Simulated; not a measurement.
# Charge state −2 of Cs_Al in AlN (P6_3mc), part 2 of 2

Wanted: the geometry of Cs_Al at charge −2 in AlN (P6_3mc), and the states that it brings. We take a cell of 72 host atoms with 1 Al taken out and 1 Cs put in.

Plane-wave PAW DFT, r2SCAN; relaxation and single points of a defect supercell at fixed charge in a uniform background.

So far: The structure; Geometry, r2SCAN.

### Step 3. Single point on the relaxed structure

Level of this step: plane-wave PAW DFT, r2SCAN; single point of a charged defect supercell on the structure relaxed with r2SCAN; PAW set soft_1.

The relaxed structure is kept and the sampling changed to a 2×2×2 shifted mesh. This run also reports how far each state near the gap is spread.

The sampling is now a 2×2×2 shifted mesh.

Contents of qm2.point/input.yaml:

```yaml
crystal:
  checkpoint: "../qm2.relax.run"
  host: checkpoint
total_charge: -2
basis:
  ecutwfc: 500
  xc_grid: 2
hamiltonian:
  xc: r2scan
  pseudopotentials: { kind: paw, paw: { folder: soft_1 } }
kpoints:
  mp_grid: { grid: [2, 2, 2], shift: [0.5, 0.5, 0.5] }
scf:
  occupations: { method: fermi_dirac, width: 0.01 }
  max_iter: 80
output:
  forces: true
  eigenvalues: true
  charged_corrections:
    epsilon: [4.49, 4.49, 4.72]
    static_epsilon: [8.15, 8.15, 9.65]
    defect_position: [0.444444, 0.555556, 0.499602]
  eigenstates: { localisation: true }
  populations: true
checkpoint:
  read: "../qm2.relax.run"
  write: "../qm2.point.run"
  compress: false
  write_wavefunctions: false
  write_every: 100000
```

Launch:

```
> dft run input.yaml --threads 4 --pin off --max-ram 15073MiB --backend cpu --events-out ev --progress --plain --runs-dir out
```

Numbers of over 12 decimals in the logs are rounded to 6 here.

Log:

```text
[...]
crystal.checkpoint: the structure is that of <dir>, a `relax` run, at its step 11: its result, under r2scan at a charge of -2 e; 72 atoms read, 0 with a starting moment; crystal.structure_sha256 for this input is
[...]
Crystal: 72 atoms, lattice volume = 748.907 Å³
Basis set: ecut = 500 eV, 18913 PW (Γ), exchange–correlation on 144×144×150 points (8 copies of the dense FFT grid, shifted against one another)
Bands: 220, of which v1, the nominal top of the filled ones, is band 148 counted from 1 (147 counted from 0)
Symmetry: 1 space group operations
[...]
k-points: 4 of 8 (time reversal used)
[...]
SCF iter   6: F=-38540.939805 eV  HF=-38540.939805 eV  |F-HF|=7.01e-9  |Δ(HF+E_count)|=   3.35e-7  Δρ=2.68e-6  dr2=3.96e-8  dr2_τ=4.54e-9  ethr=3.38e-11  ⟨swp⟩=7.8  Hψ=4234  notcnv=0
SCF 1 converged in 6 iterations: F = -38540.939805 eV  dr2 = 3.96e-8
[...]
SCF converged after 6 iterations
Free energy (F): -38540.939805 eV
[...]
Internal energy: -38540.939805 eV  (E = F + TS)
E sigma→0 (E₀):  -38540.939805 eV
Fermi energy:    10.878491 eV
[...]
--- Forces (eV/Å), atoms counted from 1 ---
  atom   1  Al     0.01715665    -0.01768129    -0.02622021
  atom   2  Al    -0.01938270     0.02135430    -0.01711001
  [... 7 atoms left out ...]
  atom  10  Al    -0.03446145     0.00936239     0.00152410
  atom  11  N      0.07073850    -0.05538402     0.06209382
  [... 14 atoms left out ...]
  atom  26  Al    -0.01989908     0.00966272    -0.03085381
  [... 7 atoms left out ...]
  atom  34  Cs    -0.13588080     0.07585207    -0.13636332
  atom  35  N      0.09369884    -0.05073208     0.00409228
  [... 4 atoms left out ...]
  atom  40  N     -0.03825003     0.02241681     0.08913444
  [... 1 atom left out ...]
  atom  42  Al    -0.02561034     0.01533830     0.00164968
  atom  43  N      0.07766425    -0.03257134     0.06213619
  [... 22 atoms left out ...]
  atom  66  Al    -0.02913478     0.00612114    -0.01963852
  [... 6 atoms left out ...]
  max |Σ_I F_I| component: 4.56e-2 eV/Å
[...]
F Makov-Payne    = n/a  (the rows are of the electrons' constant alone; dft place-levels tells what screens the charge)
[...]
--- Band table (eV) ---
[...]
[... further k-points left out ...]
--- Löwdin populations: 72 sites ---
  site symbol       q [e]
     0     Al      1.8756
     1     Al      1.9237
  [... 7 atoms left out ...]
     9     Al      1.9226
    10      N      6.1943
  [... 14 atoms left out ...]
    25     Al      1.9237
  [... 7 atoms left out ...]
    33     Cs      7.6807
    34      N      6.1967
  [... 4 atoms left out ...]
    39      N      6.1596
  [... 1 atom left out ...]
    41     Al      1.9226
    42      N      6.1943
  [... 22 atoms left out ...]
    65     Al      1.9237
  [... 6 atoms left out ...]
  spilling = 0.009381 (of n_electrons = 296.000000)
```

Elapsed: 76 s, on 4 threads of Arm Neoverse V1, shared host; peak memory 4 GiB; 5 min of CPU time.

Under r2SCAN at a 2×2×2 shifted mesh the largest force component on this structure is 0.14 eV/Å, so it isn't at rest in these settings.

From eigenstates.tsv, first k-point; energies on the run's zero. The participation number counts the atoms that a state is spread over, of 72; bands count from 0.

| spin | band | energy (eV) | occupation | participation | largest share on | share |
| --- | --- | --- | --- | --- | --- | --- |
| both | 142 | 7.148 | 2.00 | 22.0 | N36 | 0.13 |
| both | 143 | 7.164 | 2.00 | 18.5 | N43 | 0.13 |
| both | 144 | 7.867 | 2.00 | 5.7 | N40 | 0.39 |
| both | 145 | 8.416 | 2.00 | 6.6 | N11 | 0.23 |
| both | 146 | 8.857 | 2.00 | 6.5 | N35 | 0.30 |
| both | 147 | 8.997 | 2.00 | 7.8 | N11 | 0.22 |
| both | 148 | 12.978 | 0.00 | 42.6 | Cs34 | 0.06 |
| both | 149 | 13.217 | 0.00 | 50.4 | Al53 | 0.05 |
| both | 150 | 13.297 | 0.00 | 61.7 | Cs34 | 0.03 |
| both | 151 | 13.371 | 0.00 | 63.6 | Al18 | 0.03 |
| both | 152 | 13.472 | 0.00 | 60.6 | Al22 | 0.04 |

Under r2SCAN at the first k-point of a 2×2×2 shifted mesh, the highest filled state is spread over 8 of 72 atoms, and the lowest empty one, 3.98 eV above it, is spread over 43 of 72 atoms.

Löwdin populations of the atoms near the centre, and their excess over far atoms of the same element, which can also hold differences between inequivalent host sites (the log counts sites from 0):

| atom | distance from the centre (Å) | electrons | excess |
| --- | --- | --- | --- |
| Cs34 | 0.24 | 7.681 | - |
| N11 | 2.37 | 6.194 | 0.106 |
| N43 | 2.38 | 6.194 | 0.106 |
| N35 | 2.38 | 6.197 | 0.109 |
| N40 | 2.78 | 6.160 | 0.072 |
| Al2 | 3.11 | 1.924 | 0.050 |
| Al10 | 3.12 | 1.923 | 0.049 |
| Al42 | 3.12 | 1.923 | 0.049 |

From the caveats of place-levels on the r2SCAN run of this state at a 2×2×2 shifted mesh, each cut to its opening words:

- charge −2: it parts from the run at its places by a charge that spreads by about 1.5 Å along one vector (1.4 Å or more is wide), by its potential at epsilon [4.49, 4.49, [...]
- charge −2: the far atoms show a dipole or second moment of the defect's charge, for which the correction takes or leaves out 0.141 eV: further moments aren't read, and [...]
- charge −2: its displacements don't fall off away from the defect: farther atoms stand 0.04 Å off the host's places

### Step 4. Results

```yaml
charge: −2
total_moment: none, the run has no spin polarisation
energy_gained_in_the_first_finished_relaxation_of_this_state_as_set_up: 17.52 eV, from the randomly displaced start
largest_displacement_from_the_ideal_sites: 0.88 Å
neighbours_of_cs34: N 2.46, N 2.48, N 2.48, N 2.55, Al 3.04, Al 3.05, Al 3.05 Å
move_of_cs34_off_its_site: 0.24 Å
highest_filled_state_at_the_first_k_point: spread over 8 of 72 atoms
lowest_empty_state_at_the_first_k_point: 3.98 eV above it, spread over 43 of 72 atoms
```

At charge −2 the cell relaxes by 17.52 eV from its start (a figure that depends in part on that start) in its first finished relaxation; after the last one (r2SCAN) atoms stand up to 0.88 Å from the ideal sites; at the first k-point the highest filled state is spread over 8 of 72 atoms and the lowest empty one lies 3.98 eV above it. place-levels (r2SCAN) holds charge −2 at 0 μB, and puts (−1/−2) at 2.39 eV above the valence top, with a gap of 4.88 eV. The energy fell by 17.515 eV from the randomly displaced start; against the sites as typed, N40 ends farthest off, by 0.88 Å, once the mean shift is taken out. Against a neutral run at the same places, place-levels reads the difference in charge as wide (1.49 Å where it is widest against the cell, wide from 1.40 Å); the carrier so read can be that of either run. Limits: r2SCAN makes the gap too small and tends to spread out bound carriers; spin–orbit coupling, which can matter with heavy atoms, is left out; force components of up to 0.14 eV/Å remain in a run at the final settings.

[Logs are printed without paths, hosts, clocks, repeated set-up lines and the standing remarks that a program may print on its own settings, such as how far it seeks lower states.]

[Hosts, paths, dates, database ids (printed as entryN), source tags and the programs' standing remarks are cut or masked in the printed files.]

[A defect's name tells the site on which it was built; relaxed atoms can leave that site.]

[For some hosts the program warned that the k-mesh of the response run may be too coarse for force constants and the static dielectric constant; such warnings are not shown here.]
